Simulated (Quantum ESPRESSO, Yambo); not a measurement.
# Quasiparticle gap of TlCl (Fm-3m) in Yambo, part 2 of 3

How does a plane-wave GW calculation on TlCl (Fm-3m) run from the first input to the gap?

Quantum ESPRESSO 7.5 and Yambo 5.3.0; LDA and many-body steps on it, plane waves. Known limits of the many-body steps: not at the basis limit; exchange with frozen shells missing; no spin-orbit coupling.

So far. Step 2 (Ground state): The gap is direct, at (0.000, 0.000, -0.500). Step 3 (Bands along the symmetry lines): The gap is 2.175 eV, as in the run before at this level.

## Step 4: Empty states on the mesh, 4×4×4 mesh, 438 bands

Level of this step: DFT, LDA, plane waves, norm-conserving pseudopotentials (Quantum ESPRESSO).

The sums over transitions need many empty states on a uniform mesh; this step solves for them.

The input, pw.in:

```
&control
  calculation = 'nscf'
  prefix = 'x'
  outdir = 'o'
  pseudo_dir = 'pseudo'
/
&system
  ibrav = 0
  nat = 2
  ntyp = 2
  ecutwfc = 54.0
  nbnd = 438
  force_symmorphic = .true.
/
&electrons
  conv_thr = 1e-9
  electron_maxstep = 80
  diago_full_acc = .true.
  diago_thr_init = 5e-6
/
ATOMIC_SPECIES
  Tl 204.38 Tl.upf
  Cl 35.45 Cl.upf
CELL_PARAMETERS angstrom
  0.0000000000 3.2195507644 3.2195507644
  3.2195507644 0.0000000000 3.2195507644
  3.2195507644 3.2195507644 0.0000000000
ATOMIC_POSITIONS crystal
  Tl 0.0000000000 0.0000000000 0.0000000000
  Cl 0.5000000000 0.5000000000 0.5000000000
K_POINTS automatic
  4 4 4 0 0 0
```

Run with:

```
$ OMP_NUM_THREADS=1 mpirun -n 4 pw.x -nk 4 -in pw.in > pw.out
```

Log:

```text
[banner, memory and clock lines left out]
Program PWSCF v.7.5 starts

     Atomic positions and unit cell read from directory:
     o/x.save/

     Message from routine setup:
     using ibrav=0 with symmetry is DISCOURAGED, use correct ibrav instead

     G-vector sticks info

     bravais-lattice index     =            0
     lattice parameter (alat)  =       8.6042  a.u.
     unit-cell volume          =     450.4146 (a.u.)^3
     number of atoms/cell      =            2
     number of atomic types    =            2
     number of electrons       =        20.00
     number of Kohn-Sham states=          438
     kinetic-energy cutoff     =      54.0000  Ry
     charge density cutoff     =     216.0000  Ry
     Exchange-correlation= SLA  PW   NOGX NOGC
                           (   1   4   0   0   0   0   0)

     celldm(1)=   8.604173  celldm(2)=   0.000000  celldm(3)=   0.000000
     celldm(4)=   0.000000  celldm(5)=   0.000000  celldm(6)=   0.000000

     crystal axes: (cart. coord. in units of alat)
               a(1) = (   0.000000   0.707107   0.707107 )
               a(2) = (   0.707107   0.000000   0.707107 )
               a(3) = (   0.707107   0.707107   0.000000 )

     reciprocal axes: (cart. coord. in units 2 pi/alat)
               b(1) = ( -0.707107  0.707107  0.707107 )
               b(2) = (  0.707107 -0.707107  0.707107 )
               b(3) = (  0.707107  0.707107 -0.707107 )
     Pseudo is Norm-conserving + core correction, Zval = 13.0
     Generated using ONCVPSP code by D. R. Hamann
     Using radial grid of 1936 points,  6 beta functions with:
     Pseudo is Norm-conserving + core correction, Zval =  7.0
     Generated using ONCVPSP code by D. R. Hamann
     Using radial grid of 1016 points,  6 beta functions with:
     Tl               13.00   204.38000     Tl( 1.00)
     Cl                7.00    35.45000     Cl( 1.00)

     48 Sym. Ops., with inversion, found

   Cartesian axes

     site n.     atom                  positions (alat units)
         1        Tl     tau(   1) = (   0.0000000   0.0000000   0.0000000  )
         2        Cl     tau(   2) = (   0.7071068   0.7071068   0.7071068  )

     number of k points=     8
                       cart. coord. in units 2pi/alat
        k(    1) = (   0.0000000   0.0000000   0.0000000), wk =   0.0312500
        k(    2) = (   0.1767767   0.1767767  -0.1767767), wk =   0.2500000
        k(    3) = (  -0.3535534  -0.3535534   0.3535534), wk =   0.1250000
[...]
k(    7) = (  -0.7071068   0.0000000   0.0000000), wk =   0.0937500
        k(    8) = (  -0.7071068   0.3535534   0.0000000), wk =   0.1875000

     Dense  grid:    24045 G-vectors     FFT dimensions: (  45,  45,  45)

     The potential is recalculated from file :
     o/x.save/charge-density

     Starting wfcs are   13 randomized atomic wfcs +  425 random wfcs

     Band Structure Calculation

     End of band structure calculation

          k = 0.0000 0.0000 0.0000 (  2975 PWs)   bands (ev):

   -10.1951  -6.1725  -6.1725  -6.1725  -6.1568  -6.1568  -0.6363   1.7273
     1.7273   1.7273  10.2761  10.2761  10.2761  12.2328  12.2328  12.2328
    12.9907  13.8260  14.3028  14.3028  21.6512  21.6512  21.6512  23.8915
[...]
[... 43 further rows ...]
[...]
196.3137 197.0994 197.0994 197.0994 197.5216 197.5216

          k = 0.1768 0.1768-0.1768 (  2989 PWs)   bands (ev):

[...]
[... 43 further rows ...]
[...]
195.0188 195.4039 195.4859 195.5550 195.5550 196.1136

          k =-0.3536-0.3536 0.3536 (  2998 PWs)   bands (ev):

[...]
54.6323  55.6428  55.6428  55.9376  55.9969  55.9969  59.6080  59.6080
     [... 43 further rows ...]
   192.2760 192.2760 192.4549 192.4549 192.7238 193.1016 193.1016 193.1234
   193.1234 193.6226 195.1310 195.4370 195.4370 195.8670

          k = 0.3536 0.0000 0.0000 (  3042 PWs)   bands (ev):

     [... further k-points ...]

     highest occupied, lowest unoccupied level (ev):     3.5212    5.6967

     XML data file, pseudopotentials, collected wavefunctions
```

Elapsed: 55 s, on 4 MPI ranks of Arm Neoverse V1, shared host; peak memory 0.74 GiB.

This step gave:

- gap: 2.175 eV
- k of the valence top: 0, 0, -0.5
- k of the conduction bottom: 0, 0, -0.5
- least direct gap: 2.175 eV
- k points computed: 8
- lowest point of the top converged band, above the valence top: 190.6815 eV

On this mesh the gap is 2.175 eV.

## Step 5: Conversion and set-up

This step: Yambo 5.3.0; conversion and set-up on LDA, plane waves, norm-conserving pseudopotentials.

The states are converted to the many-body program's format and the q mesh is built.

Run with:

```
$ (cd o/x.save; p2y > p2y.log; mv SAVE ../..); yambo > setup.log
```

Log:

```text
 Yambo, version 5.3.0

 [02] CORE Variables Setup
 =========================

  [02.01] Unit cells
  ==================

  Cell kind             :  FCC
  Atoms in the cell     :  Tl  Cl
  number of Tl atoms    :  1
  number of Cl atoms    :  1

  List of atomic masses
  Mass of Tl    :  204.3800
  Mass of Cl    :  35.45000

  List of atomic coordinates    : [cc]
  Tl1       :  0.000000  0.000000  0.000000  order 1
  Cl1       :  6.084069  6.084069  6.084069  order 2

  Alat factors          :  6.084069  6.084069  6.084069 [a.u.]
  Direct lattice volume :  450.4146 [a.u.]
  Direct lattice vectors:  A[ 1 ]  A[ 2 ]  A[ 3 ]
   A[ 1 ]:  0.000000  1.000000  1.000000  [iru]
   0.000000  6.084069  6.084069  [cc]
   A[ 2 ]:  1.000000  0.000000  1.000000  [iru]
   6.084069  0.000000  6.084069  [cc]
   A[ 3 ]:  1.000000  1.000000  0.000000  [iru]
   6.084069  6.084069  0.000000  [cc]

  Recip. lattice volume :  0.550715 [a.u.]
  Recip. lattice vectors:  B[ 1 ]  B[ 2 ]  B[ 3 ]
   B[ 1 ]: -0.500000  0.500000  0.500000  [iku]
  -0.516364  0.516364  0.516364  [cc]
   B[ 2 ]:  0.500000 -0.500000  0.500000  [iku]
   0.516364 -0.516364  0.516364  [cc]
   B[ 3 ]:  0.500000  0.500000 -0.500000  [iku]
   0.516364  0.516364 -0.516364  [cc]

  [02.02] Symmetries
  ==================

  Inversion symmetry    : yes
  Spatial inversion     : yes
  Inversion index       :  25
  K-space Time-reversal : no
  Magnetic symmetries   : no
  Group table correct   : yes
  Symmetries units      :  [cc]

   [S  1]:   1.0000      0.27007E-16  0.27007E-16  0.27007E-16   1.0000     -0.27007E-16 -0.27007E-16 -0.27007E-16   1.0000
   [S  2]:  -1.0000     -0.27007E-16  0.27007E-16 -0.27007E-16  -1.0000     -0.27007E-16  0.27007E-16  0.27007E-16   1.0000
   [S  3]:  -1.0000      0.27007E-16 -0.27007E-16 -0.27007E-16   1.0000      0.27007E-16  0.27007E-16 -0.27007E-16  -1.0000
[...]
[... 36 further rows ...]
   [S 47]:  0.27007E-16   1.0000     -0.27007E-16 -0.27007E-16  0.27007E-16  -1.0000       1.0000     -0.27007E-16  0.27007E-16
   [S 48]:  0.27007E-16  -1.0000      0.27007E-16 -0.27007E-16 -0.27007E-16   1.0000       1.0000      0.27007E-16 -0.27007E-16

  [02.03] Reciprocal space
  ========================

  nG shells         :  272
  nG charge         :  24045
  nG WFs            :   3707
  nC WFs            :  3042
  G-vecs. in first 27 shells:  [ Number ]
     1    9   15   27   51   59   65   89  113
    137   169   181   229   259   283   307   331   339
    387   411   459   531   537   561   609   645   701
  ...
  Shell energy in first 27 shells:  [ mHa ]
    0.00000      399.947      533.263      1066.53      1466.47      1599.79      2133.05      2533.00      2666.32
    3199.58      3599.53      4266.10      4666.05      4799.37      5332.63      5732.58      5865.89      6399.16
[...]
BZ  K-points                                      :   64

  K/Q-points units:
  rlu = crystal or reduced units; cc = cartesian coordinates; iku = interal k-units

  K [1]          [rlu]:  0.000000  0.000000  0.000000
         WF components:  2975
  K [2]          [rlu]:  0.18225E-17  0.18225E-17  0.25000
         WF components:  2989
  K [3]          [rlu]: -0.36449E-17 -0.36449E-17 -0.50000
         WF components:  2998
  K [4]          [rlu]:  0.65930E-17  0.25000      0.25000
         WF components:  3042
  K [5]          [rlu]: -0.63470E-17  0.25000     -0.50000
         WF components:  3018
  [... 2 further k-points ...]
  K [8]          [rlu]:  0.250000 -0.500000 -0.250000
         WF components:  3028

  [02.05] Energies & Occupations
  ==============================

  [X] === General ===
  [X] Electronic Temperature                        :  0.000000  0.000000 [eV K]
  [X] Bosonic    Temperature                        :  0.000000  0.000000 [eV K]
  [X] Finite Temperature mode                       : no
  [X] El. density                                   :  0.29965E+24 [cm-3]
  [X] Fermi Level                                   :  3.521173 [eV]

  [X] === Gaps and Widths ===
  [X] Conduction Band Min                           :  2.175479 [eV]
  [X] Valence Band Max                              :  0.000000 [eV]
  [X] Filled Bands                                  :  10
  [X] Empty Bands                                   :    11   438
  [X] Direct Gap                                    :  2.175479 [eV]
  [X] Direct Gap localized at k                     :  3
  [X] Indirect Gap                                  :  2.175479 [eV]
  [X] Indirect Gap between kpts                     :  3  3
  [X] Last valence band width                       :  2.271194 [eV]
  [X] 1st conduction band width                     :  4.579423 [eV]

  E @ K [1]:  [eV]
  -13.71629  -9.69364  -9.69364  -9.69364  -9.67796  -9.67796  -4.15746  -1.79384
  -1.793838 -1.793838  6.754902  6.754902  6.754902  8.711577  8.711577  8.711577
    9.46952  10.30478  10.78161  10.78161  18.12999  18.12999  18.12999  20.37029
  occ @ K [1]
[...]
E @ K [2]:  [eV]
[...]
occ @ K [2]
[...]
E @ K [3]:  [eV]
[...]
occ @ K [3]
[...]
E @ K [4]:  [eV]
[...]
occ @ K [4]
[...]
E @ K [5]:  [eV]
[...]
occ @ K [5]
[...]
[... 2 further k-points ...]
  E @ K [8]:  [eV]
[...]
occ @ K [8]
[...]
2.000000  2.000000  0.000000  0.000000  0.000000  0.000000  0.000000  0.000000
   0.000000  0.000000  0.000000  0.000000  0.000000  0.000000  0.000000  0.000000

 [03] Transferred momenta grid and indexing
 ==========================================

 IBZ Q-points                                      :   8
 BZ  Q-points                                      :   64

 K/Q-points units:
 rlu = crystal or reduced units; cc = cartesian coordinates; iku = interal k-units

 Q [1]          [rlu]:  0.000000  0.000000  0.000000
 Q [2]          [rlu]:  0.27021E-17  0.27021E-17  0.25000
 Q [3]          [rlu]: -0.54041E-17 -0.54041E-17 -0.50000
[...]
Q [7]          [rlu]: -0.13186E-16 -0.50000     -0.50000
 Q [8]          [rlu]:  0.250000 -0.500000 -0.250000

  [03.01] X indexes
  =================

   [03.01.01] Sigma indexes
   ========================

 [06] Game Over & Game summary
```

(Continued in part 3 of 3.)

[Paths, hosts, dates, memory and timing lines, banners, echoed tables and standing remarks are left out of the program output.]

[Logs are printed without paths, hosts, clocks, repeated set-up lines and the standing remarks that a program may print on its own settings, such as how far it seeks lower states.]

[Runs of the session that timed out or met a known fault of the program may be left out.]

[Hosts, paths, dates, database ids (printed as entryN), source tags and the programs' standing remarks are cut or masked in the printed files.]
